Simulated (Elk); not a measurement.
# How NiS absorbs and reflects light, part 2 of 2

Aim: the dielectric function of NiS, and the optical constants that follow from it.

Elk 11.2.3 (patched build); DFT, LDA, all-electron APW+lo, Dirac cores, scalar-relativistic bands, independent-particle optical response without local fields.

So far. Step 2 (Ground state): There are states at the Fermi level within the smearing, so the occupations stay smeared and the carriers get a Drude term.

## (3) Independent particles

The spectrum is a sum over vertical transitions between filled and empty bands at the fixed density, so many empty bands are needed.

This step: DFT, LDA, all-electron APW+lo, Dirac cores, scalar-relativistic bands, independent-particle optical response without local fields (Elk 11.2.3 (patched build)).

elk.in reads:

```
tasks
  121

optcomp
  1 1
  3 3

intraband
  .true.

xctype
  3

nempty
  8

lorbcnd
  .true.

rgkmax
  7.0

spinpol
  .true.

reducebf
  0.5

swidth
  0.0110248

wplot
  400 100 0
  0.0 0.55124

sppath
  './'

avec
  6.511240335033 0.000000000000 0.000000000000
  -3.255620167516 5.638899540284 0.000000000000
  0.000000000000 0.000000000000 10.213969703602

atoms
  2
  'Ni.in'
  2
  0.000000000000 0.000000000000 0.500000000000   0.000 0.000 0.001
  0.000000000000 0.000000000000 0.000000000000   0.000 0.000 0.001
  'S.in'
  2
  0.666666666667 0.333333333333 0.775000000000   0.000 0.000 0.000
  0.333333333333 0.666666666667 0.275000000000   0.000 0.000 0.000

ngridk
  7 7 4
```

Run with:

```
OMP_NUM_THREADS=2 elk
```

The log of the run:

```text
┌─────────────────────────────────┐
│ Elk code version 11.2.3 started │
└─────────────────────────────────┘

┌────────────────────┐
│ Current task : 121 │
└────────────────────┘
Info(checkmt): changed muffin-tin radius of species 1 (Ni) from   2.4000 to   2.2727
Info(checkmt): changed muffin-tin radius of species 2 (S) from   2.2000 to   2.0833

Info(findsymcrys): atomic basis shift (lattice) :
   0.000000000       0.000000000      0.5000000000
See GEOMETRY.OUT for new atomic positions

Warning(init1): few empty states an atom for a second variation :    8.000000000
 they are its basis, with spin, DFT+U, afieldc (12 by default), in Hartree-Fock and RDMFT; 30 and more for pressures

Info(dielectric):
 dielectric tensor written to EPSILON_ij.OUT
 optical conductivity written to SIGMA_ij.OUT
 plasma frequency written to PLASMA_ij.OUT
 for components
  i = 1, j = 1
  i = 3, j = 3

┌──────────────────┐
│ Elk code stopped │
└──────────────────┘
```

The job ended after 7.5 s (2 threads of Intel Xeon Platinum 8488C (Sapphire Rapids), shared host; peak memory 0.04 GiB).

This step gave:

- Drude plasma energy, first axis: 3.835 eV

Sum at mesh points, not converged in k. The Im ε by photon energy; read off at these points:

| photon energy (eV) | E ∥ x | E ∥ z |
| --- | --- | --- |
| 0.50 | 147 | 112 |
| 1.00 | 46.9 | 37.6 |
| 1.50 | 24.7 | 15.4 |
| 2.00 | 14.5 | 10.2 |
| 2.50 | 11.2 | 10.7 |
| 3.00 | 6.09 | 7.14 |
| 3.50 | 4.31 | 4.14 |
| 4.00 | 5.15 | 4.75 |
| 4.50 | 6.18 | 6.66 |
| 4.58 | 6.24 | 6.73 |
| 5.00 | 6.79 | 5.93 |
| 5.14 | 6.91 | 5.64 |
| 5.50 | 6.46 | 4.22 |
| 6.00 | 6.20 | 4.13 |
| 6.50 | 4.49 | 3.38 |
| 7.00 | 4.46 | 4.21 |
| 7.50 | 4.89 | 4.65 |
| 8.00 | 5.85 | 6.04 |
| 8.18 | 5.82 | 6.29 |
| 8.50 | 6.33 | 5.79 |
| 8.59 | 6.40 | 5.76 |
| 9.00 | 5.73 | 5.01 |
| 9.50 | 5.28 | 4.56 |
| 10.00 | 4.08 | 4.03 |
| 10.50 | 4.22 | 4.32 |
| 11.00 | 4.22 | 3.56 |
| 11.50 | 3.92 | 3.47 |
| 12.00 | 2.93 | 2.98 |
| 12.50 | 2.37 | 2.27 |
| 13.00 | 1.99 | 2.22 |
| 13.50 | 1.67 | 1.82 |
| 14.00 | 1.65 | 1.60 |
| 14.50 | 1.45 | 1.63 |

Values under 1 per cm are given as 1; sum at mesh points, not converged in k. Absorption coefficient against photon energy:

```csv
photon energy (eV),E ∥ x (1/cm),E ∥ z (1/cm)
0.487,4.5e5,4.8e5
1.012,6.2e5,6.2e5
1.500,7.2e5,6.4e5
1.988,7.3e5,5.7e5
2.513,8.0e5,6.7e5
3.000,7.4e5,7.3e5
3.487,5.5e5,5.7e5
4.013,5.5e5,5.0e5
4.500,6.8e5,7.4e5
4.987,8.1e5,8.5e5
5.513,9.3e5,8.0e5
6.000,1.1e6,7.9e5
6.487,9.7e5,6.9e5
7.013,9.2e5,7.8e5
7.500,9.8e5,9.3e5
7.987,1.3e6,1.2e6
8.512,1.5e6,1.4e6
9.000,1.6e6,1.5e6
9.488,1.8e6,1.6e6
10.012,1.7e6,1.5e6
10.500,1.7e6,1.7e6
10.988,1.9e6,1.7e6
11.512,2.1e6,1.8e6
12.000,2.1e6,1.9e6
12.488,2.0e6,1.8e6
13.012,1.9e6,1.8e6
13.500,1.8e6,1.8e6
13.988,1.8e6,1.7e6
14.512,1.8e6,1.7e6
```

Sum at mesh points, not converged in k. The reflectivity at normal incidence by photon energy; read off at these points:

```
photon energy (eV)  E ∥ x (%)  E ∥ z (%)
              0.50       80.5       83.4
              1.00       74.5       76.9
              1.50       70.6       71.6
              2.00       63.2       53.8
              2.50       59.5       49.6
              3.00       54.2       49.8
              3.50       31.1       33.6
              4.00       25.9       23.5
              4.50       28.9       31.2
              4.72       29.4       32.9
              5.00       31.2       32.6
              5.50       32.1       28.0
              6.00       33.8       24.1
              6.08       33.9       23.8
              6.50       28.3       18.6
              7.00       24.1       21.0
              7.50       24.5       23.3
              8.00       29.6       28.7
              8.50       32.5       31.9
              9.00       34.8       32.8
              9.50       38.5       34.4
              9.68       38.9       32.9
             10.00       35.7       29.7
             10.50       34.5       34.5
             11.00       36.7       34.6
             11.50       41.2       35.3
             12.00       45.7       39.7
             12.22       45.7       41.0
             12.50       46.2       39.3
             12.60       46.4       38.2
             13.00       45.1       37.8
             13.50       43.0       38.4
             14.00       41.7       37.5
             14.50       41.9       34.5
```

The loss function −Im 1/ε at q → 0 has structure finer than the step of the table below, so its rows give means over 0.5 eV, whole bins alone (the curve runs from 0.3 to 15.0 eV). Peaks (eV: height): E ∥ x 3.52: 0.231, 6.64: 0.227; E ∥ z 3.64: 0.258, 6.34: 0.258, 14.36: 0.481.

Sum at mesh points, not converged in k. The loss function −Im 1/ε at q → 0 by energy loss; means over each step:

| energy loss (eV) | E ∥ x | E ∥ z |
| --- | --- | --- |
| 1.0 | 0.0172 | 0.0176 |
| 1.5 | 0.0294 | 0.0365 |
| 2.0 | 0.0502 | 0.0785 |
| 2.5 | 0.0675 | 0.0889 |
| 3.0 | 0.115 | 0.117 |
| 3.5 | 0.214 | 0.221 |
| 4.0 | 0.175 | 0.180 |
| 4.5 | 0.146 | 0.144 |
| 5.0 | 0.139 | 0.170 |
| 5.5 | 0.150 | 0.228 |
| 6.0 | 0.164 | 0.237 |
| 6.5 | 0.216 | 0.240 |
| 7.0 | 0.208 | 0.178 |
| 7.5 | 0.178 | 0.174 |
| 8.0 | 0.164 | 0.153 |
| 8.5 | 0.160 | 0.170 |
| 9.0 | 0.171 | 0.194 |
| 9.5 | 0.179 | 0.216 |
| 10.0 | 0.221 | 0.243 |
| 10.5 | 0.227 | 0.226 |
| 11.0 | 0.219 | 0.254 |
| 11.5 | 0.210 | 0.258 |
| 12.0 | 0.223 | 0.263 |
| 12.5 | 0.254 | 0.318 |
| 13.0 | 0.296 | 0.345 |
| 13.5 | 0.355 | 0.384 |
| 14.0 | 0.382 | 0.442 |
| 14.5 | 0.416 | 0.469 |

Optical constants at common wavelengths, from n + ik = √ε:

```csv
wavelength (nm),n x,k x,R (%) x,1/α x,n z,k z,R (%) z,1/α z
1550,4.59,7.222,78.0,17 nm,3.76,6.979,78.9,18 nm
1064,3.46,5.572,72.8,15 nm,2.56,5.451,75.8,16 nm
800,2.52,4.606,70.0,14 nm,1.77,4.029,70.4,16 nm
450,1.45,2.838,58.8,13 nm,1.76,2.607,51.1,14 nm
405,1.23,2.311,52.3,14 nm,1.44,2.316,49.1,14 nm
365,1.30,1.688,36.1,17 nm,1.27,1.776,38.9,16 nm
308,1.91,1.358,25.9,18 nm,1.97,1.240,23.9,20 nm
```

A polished face would reflect 55 % of daylight and look light grey (CIE x = 0.319, y = 0.329 under D65).

## (4) What came out

```
Drude plasma energy, first axis : 3.84 eV
```

**Reading.** At this level (LDA, independent particles) NiS is a metal with a Drude plasma energy of 3.8 eV along x and 5.1 eV along z. The mesh is too coarse to trust the carriers' weight, the reflectivity or the colour to better than tens of per cent. Along x the bare Drude plasma energy is 3.8 eV; Re ε first rises through zero at 3.56 eV. Im ε is 4.3 there, so the loss peak at that energy is weak. A polished face would reflect 55 % of daylight and look light grey (CIE x = 0.319, y = 0.329 under D65). The carriers' damping of 0.3 eV is typed, not computed; at 0.8 eV the carriers give 11 % of Im ε along the first axis; the rest comes from the sum over bands, which at low energy also holds close bands and the noise of the mesh. The magnetic state comes from one start and need not be the lowest. The sum runs over mesh points 0.30 Å⁻¹ apart with no interpolation, so peaks are partly noise of the mesh, and the Drude plasma energy, a sum over the Fermi surface, isn't converged. Besides steps told in other documents, this task had 1 run with a known fault of program or setting; those not told in a step above aren't shown.

[Machine, clock and banner lines and Python warnings are left out of the logs.]

[Logs are printed without paths, hosts, clocks, repeated set-up lines and the standing remarks that a program may print on its own settings, such as how far it seeks lower states.]

[Hosts, paths, dates, database ids (printed as entryN), source tags and the programs' standing remarks are cut or masked in the printed files.]
